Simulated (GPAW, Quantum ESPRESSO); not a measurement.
# Near-edge structure at the Cl K edge of ZrCl (P-3m1), part 4 of 5

Aim: the Cl K edge of ZrCl (P-3m1) by two routes, a Lanczos recursion (XSpectra) and a sum over empty bands (GPAW), to see which features are robust.

Quantum ESPRESSO 7.5 and GPAW 26.7.0; core-hole supercells, plane-wave PAW LDA.

So far. Step 8 (Spectrum with XCH, Cl atom 3 (Quantum ESPRESSO)): The total-energy difference is 2826.81 eV. One term is added: -17.80 eV, since the hole is spin-paired here and a spin-polarised one costs that much less in the free atom (computed apart). The photon energy is then 2809.01 eV. The functional leaves an error in such absolute values: in the free atom LDA prices this hole 9.7 eV below PBE (computed apart), and PBE is itself good to a few eV.

## 11. Spectrum without a core hole, Cl atom 3 (GPAW)

Level of this step: X-ray absorption from dipole matrix elements to empty bands, plane-wave PAW LDA (GPAW).

Without a hole the spectrum is the empty density of states of the right symmetry on the absorber, weighted by matrix elements. It needs only the small cell and serves as the baseline. The data set with a hole of occupation 0 only carries the core orbital.

xas.py

```python
import numpy as np
from ase import Atoms
from ase.parallel import parprint, paropen
from gpaw import GPAW, PW, FermiDirac, Mixer, MixerDif, setup_paths
from gpaw.test import gen
setup_paths.insert(0, '.')
gen('Cl', name='nch1s', xcname='LDA', corehole=(1, 0, 0), write_xml=True)
from gpaw.mpi import world
world.barrier()

atoms = Atoms('Zr2Cl2',
    cell=[[3.34721105, 0, 0],
     [-1.67360552, 2.8987698, 0],
     [0, 0, 9.5681473]],
    scaled_positions=[[0.33333333, 0.66666667, 0.36887481],
     [0.66666667, 0.33333333, 0.63112519],
     [0.33333333, 0.66666667, 0.8190517],
     [0.66666667, 0.33333333, 0.1809483]],
    pbc=True)
atoms.calc = calc = GPAW(legacy_gpaw=True, mode=PW(500), xc='LDA', setups={2: 'nch1s'},
    kpts={'size': (12, 12, 4), 'gamma': True}, occupations=FermiDirac(0.1),
    charge=0, mixer=Mixer(0.1, 5, 50), maxiter=150,
    convergence={'density': 0.0001}, txt='scf.txt')
energy = atoms.get_potential_energy() + calc.get_reference_energy()
ef = calc.get_fermi_level()
out = dict(energy=energy, fermi=ef, forces=atoms.get_forces().tolist())
parprint(f'all-electron energy {energy:.4f} eV, Fermi level {ef:.4f} eV')
ev = np.array([[calc.get_eigenvalues(k, s) for k in range(len(calc.get_ibz_k_points()))] for s in range(calc.get_number_of_spins())])
out['homo'], out['lumo'], out['counts'] = ev[ev < ef].max(), ev[ev > ef].min(), sorted(set((ev < ef).sum((0, 2)).tolist()))
out['filled'] = (ev[:, 0] < ef).sum(1).tolist()

from ase.units import Ha
from gpaw.xas import dipole_matrix_elements
nb = int(calc.get_number_of_electrons() / 2) + 68
top, nb = nb, nb + 8 + nb // 12
nscf = calc.fixed_density(kpts={'size': (7, 7, 2), 'gamma': True}, nbands=nb,
    convergence={'bands': top, 'eigenstates': 1e-5}, maxiter=60, txt='nscf.txt')
cell = atoms.cell.array
ops = [cell.T @ U.T @ np.linalg.inv(cell.T) for U in nscf.wfs.kd.symmetry.op_scc]
E = np.arange(-25, 34, 0.1)
fwhm = np.interp(E, [4, 25], [0.9, 3.5])
Y, X, zero, highest = 0, 0, 1e9, 1e9
for spin in range(nscf.get_number_of_spins()):
    wfs = nscf.wfs
    A = dipole_matrix_elements(wfs.setups[2])
    eps = np.zeros((wfs.kd.nibzkpts, nb))
    d = np.zeros((3, A.shape[1], wfs.kd.nibzkpts, nb), complex)
    for kpt in wfs.kpt_u:
        if kpt.s == spin and 2 in kpt.P_ani:
            eps[kpt.k] = kpt.eps_n * Ha
            d[:, :, kpt.k] = (kpt.weight * wfs.nspins / 2) ** 0.5 * np.inner(A, kpt.P_ani[2])
    world.sum(eps)
    world.sum(d)
    T = np.einsum('amkn,bmkn->abkn', d, d.conj()).real
    T = sum(np.einsum('ai,ijkn,bj->abkn', R, T, R) for R in ops) / len(ops)
    empty = eps > ef
    zero, highest = min(zero, eps[empty].min()), min(highest, eps[:, top - 1].min())
    lines = [(eps, T, empty)] if spin == 0 else lines + [(eps, T, empty)]
for eps, T, empty in lines:
    f = np.einsum('aakn->akn', T).reshape(3, -1)
    x = eps.ravel() - zero
    w = np.interp(x, E, fwhm) / 2.35482
    g = np.exp(-0.5 * ((E[:, None] - x) / w) ** 2) / (w * (2 * np.pi) ** 0.5)
    Y = Y + (f * empty.ravel()) @ g.T
    X = X + (f * ~empty.ravel()) @ g.T
out.update(E=E.round(2).tolist(), xas=Y.tolist(), xes=X.tolist(), zero=zero, valid=highest - zero, nk=len(eps), nb=nb)
for i in range(0, len(E), 10):
    parprint(f'{E[i]:7.2f}', *(f'{v:10.3e}' for v in Y[:, i]))
import json
with paropen('out.json', 'w') as f:
    json.dump(out, f)
```

Started as:

```sh
OMP_NUM_THREADS=1 mpirun -n 4 gpaw python xas.py
```

Numbers of over 12 decimals in the logs are rounded to 6 here.

The program printed:

```text
Input parameters:
  convergence: {density: 0.0001}
  kpts: {gamma: True,
         size: (12, 12, 4)}
  maxiter: 150
  mixer: {backend: pulay,
          beta: 0.1,
          method: separate,
          nmaxold: 5,
          weight: 50}
  mode: {ecut: 500.0,
         name: pw}
  occupations: {fixmagmom: False,
                name: fermi-dirac,
                width: 0.1}
  setups: {2: nch1s}

Initialize ...

[...]
*p    :     0.680261
*d    :     0.000000
--------------------------------

Diagonalizing with gridspacing h=0.050

state   all-electron     PAW
-------------------------------
3s:      -0.760282    -0.760987
3p:      -0.319739    -0.320416
*d:                    0.046341
*f:                    0.076040
-------------------------------
all-electron energy -220637.4808 eV, Fermi level 6.6100 eV
[...]
32.00  1.865e-06  1.865e-06  2.393e-06
  33.00  1.781e-06  1.781e-06  2.201e-06
[key lines of the parts left out:]
Converged after 17 iterations.
Dipole moment: (-0.000002, 0.000001, -0.000008) |e|*Ang
Free energy:    -26.129862
Fermi level: 6.61004
```

The Cl K spectrum, Cl atom 3, no core hole (energy from the lowest empty level; intensity scaled to a mean of 1 over the first 20 eV; polarised curves are means over the symmetry-equivalent atoms):

| E (eV) | isotropic | ε ⊥ c | ε ∥ c |
| --- | --- | --- | --- |
| -2.00 | 0.00 | 0.00 | 0.00 |
| -1.25 | 0.00 | 0.00 | 0.00 |
| -0.50 | 0.03 | 0.03 | 0.03 |
| 0.25 | 0.27 | 0.32 | 0.18 |
| 1.00 | 0.85 | 1.12 | 0.31 |
| 1.75 | 0.63 | 0.72 | 0.44 |
| 2.50 | 1.21 | 1.05 | 1.54 |
| 3.25 | 1.79 | 1.65 | 2.06 |
| 4.00 | 1.31 | 1.18 | 1.58 |
| 4.75 | 0.44 | 0.40 | 0.52 |
| 5.50 | 0.77 | 0.70 | 0.89 |
| 6.25 | 1.23 | 0.86 | 1.98 |
| 7.00 | 1.15 | 0.69 | 2.07 |
| 7.75 | 1.09 | 1.00 | 1.28 |
| 8.50 | 1.48 | 1.57 | 1.31 |
| 9.25 | 1.48 | 1.72 | 0.99 |
| 10.00 | 1.36 | 1.69 | 0.72 |
| 10.75 | 1.14 | 1.42 | 0.58 |
| 11.50 | 0.91 | 1.09 | 0.56 |
| 12.25 | 0.84 | 0.94 | 0.64 |
| 13.00 | 0.80 | 0.84 | 0.72 |
| 13.75 | 0.75 | 0.74 | 0.79 |
| 14.50 | 0.73 | 0.66 | 0.86 |
| 15.25 | 0.73 | 0.65 | 0.91 |
| 16.00 | 0.78 | 0.69 | 0.95 |
| 16.75 | 0.86 | 0.77 | 1.04 |
| 17.50 | 0.96 | 0.86 | 1.14 |
| 18.25 | 1.04 | 0.97 | 1.18 |
| 19.00 | 1.10 | 1.09 | 1.13 |
| 19.75 | 1.12 | 1.17 | 1.03 |
| 20.50 | 1.08 | 1.17 | 0.91 |
| 21.25 | 1.02 | 1.11 | 0.84 |
| 22.00 | 0.97 | 1.03 | 0.85 |
| 22.75 | 0.96 | 0.99 | 0.91 |
| 23.50 | 0.97 | 0.97 | 0.95 |
| 24.25 | 0.97 | 0.97 | 0.97 |
| 25.00 | 0.98 | 0.99 | 0.98 |
| 25.75 | 1.00 | 1.00 | 1.02 |
| 26.50 | 1.02 | 1.00 | 1.07 |
| 27.25 | 1.02 | 0.98 | 1.11 |
| 28.00 | 1.02 | 0.96 | 1.14 |
| 28.75 | 1.02 | 0.95 | 1.17 |
| 29.50 | 1.03 | 0.94 | 1.21 |
| 30.25 | 1.03 | 0.93 | 1.23 |
| 31.00 | 1.01 | 0.91 | 1.21 |
| 31.75 | 0.97 | 0.88 | 1.15 |

Main maxima below 24 eV (height): 1.2 eV (0.88), 3.4 eV (1.83), 6.5 eV (1.27), 8.8 eV (1.53) and 19.6 eV (1.12). 

The same matrix elements for filled bands give the Cl K emission of Cl atom 3 (ground-state approximation; energy from the lowest empty level, largest value 1):

| E (eV) | emission |
| --- | --- |
| -24.00 | 0.00 |
| -23.25 | 0.00 |
| -22.50 | 0.00 |
| -21.75 | 0.00 |
| -21.00 | 0.00 |
| -20.25 | 0.00 |
| -19.50 | 0.00 |
| -18.75 | 0.00 |
| -18.00 | 0.00 |
| -17.25 | 0.00 |
| -16.50 | 0.00 |
| -15.75 | 0.00 |
| -15.00 | 0.00 |
| -14.25 | 0.00 |
| -13.50 | 0.00 |
| -12.75 | 0.00 |
| -12.00 | 0.00 |
| -11.25 | 0.00 |
| -10.50 | 0.00 |
| -9.75 | 0.00 |
| -9.00 | 0.00 |
| -8.25 | 0.00 |
| -7.50 | 0.02 |
| -6.75 | 0.32 |
| -6.00 | 0.70 |
| -5.25 | 1.00 |
| -4.50 | 0.78 |
| -3.75 | 0.34 |
| -3.00 | 0.02 |
| -2.25 | 0.06 |
| -1.50 | 0.08 |
| -0.75 | 0.05 |
| 0.00 | 0.01 |
| 0.75 | 0.00 |
| 1.50 | 0.00 |
| 2.25 | 0.00 |
| 3.00 | 0.00 |

Emission maxima: -5.4 eV (1.00) and -1.6 eV (0.08).

## 12. Supercell without a hole, the energy reference (GPAW)

Total energies of two programs can't be mixed, so the cell and mesh of GPAW's hole run get a reference energy of their own.

scf.py

```python
import numpy as np
from ase import Atoms
from ase.parallel import parprint, paropen
from gpaw import GPAW, PW, FermiDirac, Mixer, MixerDif, setup_paths
from gpaw.test import gen
setup_paths.insert(0, '.')
gen('Cl', name='nch1s', xcname='LDA', corehole=(1, 0, 0), write_xml=True)
from gpaw.mpi import world
world.barrier()

atoms = Atoms('Zr6Cl6',
    cell=[[5.02081657, 2.8987698, 0],
     [0, -5.7975396, 0],
     [0, 0, -9.5681473]],
    scaled_positions=[[0, 0.66666667, 0.63112519],
     [0.33333333, 0.33333333, 0.63112519],
     [0.66666667, 0, 0.63112519],
     [0.33333333, 0, 0.36887481],
     [0.66666667, 0.66666667, 0.36887481],
     [0, 0.33333333, 0.36887481],
     [0, 0.66666667, 0.1809483],
     [0.33333333, 0.33333333, 0.1809483],
     [0.66666667, 0, 0.1809483],
     [0.33333333, 0, 0.8190517],
     [0.66666667, 0.66666667, 0.8190517],
     [0, 0.33333333, 0.8190517]],
    pbc=True)
atoms.calc = calc = GPAW(legacy_gpaw=True, mode=PW(500), xc='LDA', setups={6: 'nch1s'},
    kpts={'size': (3, 3, 2), 'gamma': True}, occupations=FermiDirac(0.1),
    charge=0, mixer=Mixer(0.1, 5, 50), maxiter=150,
    convergence={'density': 0.0001}, txt='scf.txt')
energy = atoms.get_potential_energy() + calc.get_reference_energy()
ef = calc.get_fermi_level()
out = dict(energy=energy, fermi=ef, forces=atoms.get_forces().tolist())
parprint(f'all-electron energy {energy:.4f} eV, Fermi level {ef:.4f} eV')
ev = np.array([[calc.get_eigenvalues(k, s) for k in range(len(calc.get_ibz_k_points()))] for s in range(calc.get_number_of_spins())])
out['homo'], out['lumo'], out['counts'] = ev[ev < ef].max(), ev[ev > ef].min(), sorted(set((ev < ef).sum((0, 2)).tolist()))
out['filled'] = (ev[:, 0] < ef).sum(1).tolist()
import json
with paropen('out.json', 'w') as f:
    json.dump(out, f)
```

Started as:

```sh
OMP_NUM_THREADS=1 mpirun -n 4 gpaw python scf.py
```

The program printed:

```text
Input parameters:
  convergence: {density: 0.0001}
  kpts: {gamma: True,
         size: (3, 3, 2)}
  maxiter: 150
  mixer: {backend: pulay,
          beta: 0.1,
          method: separate,
          nmaxold: 5,
          weight: 50}
  mode: {ecut: 500.0,
         name: pw}
  occupations: {fixmagmom: False,
                name: fermi-dirac,
                width: 0.1}
  setups: {6: nch1s}

Initialize ...

[...]
3s(2) :    -0.760282     1.143215
*s    :     0.239718
3p(5) :    -0.319739     1.008389
*p    :     0.680261
*d    :     0.000000
--------------------------------

Diagonalizing with gridspacing h=0.050

state   all-electron     PAW
-------------------------------
3s:      -0.760282    -0.760987
3p:      -0.319739    -0.320416
*d:                    0.046341
*f:                    0.076040
-------------------------------
all-electron energy -661912.3546 eV, Fermi level 6.6679 eV
[key lines of the parts left out:]
Converged after 22 iterations.
Dipole moment: (-0.000000, -0.000000, -0.000000) |e|*Ang
Free energy:    -78.322013
Fermi level: 6.66786
```

Reference energy: -661912.355 eV with the cores included.

[end of part 4 of 5]

[Banner, clock and machine lines of the logs are left out without a mark of their own.]

[Logs are printed without paths, hosts, clocks, repeated set-up lines and the standing remarks that a program may print on its own settings, such as how far it seeks lower states.]

[Hosts, paths, dates, database ids (printed as entryN), source tags and the programs' standing remarks are cut or masked in the printed files.]

[Lists of maxima count a maximum above −3 eV only where it reaches 4 % of the highest in the window and stands out from its surroundings by 2 % of it (1.5 % where it reaches 55 %); shoulders and weaker maxima are passed over, and of the rest the first, up to two pre-edge ones and the few strongest are named.]
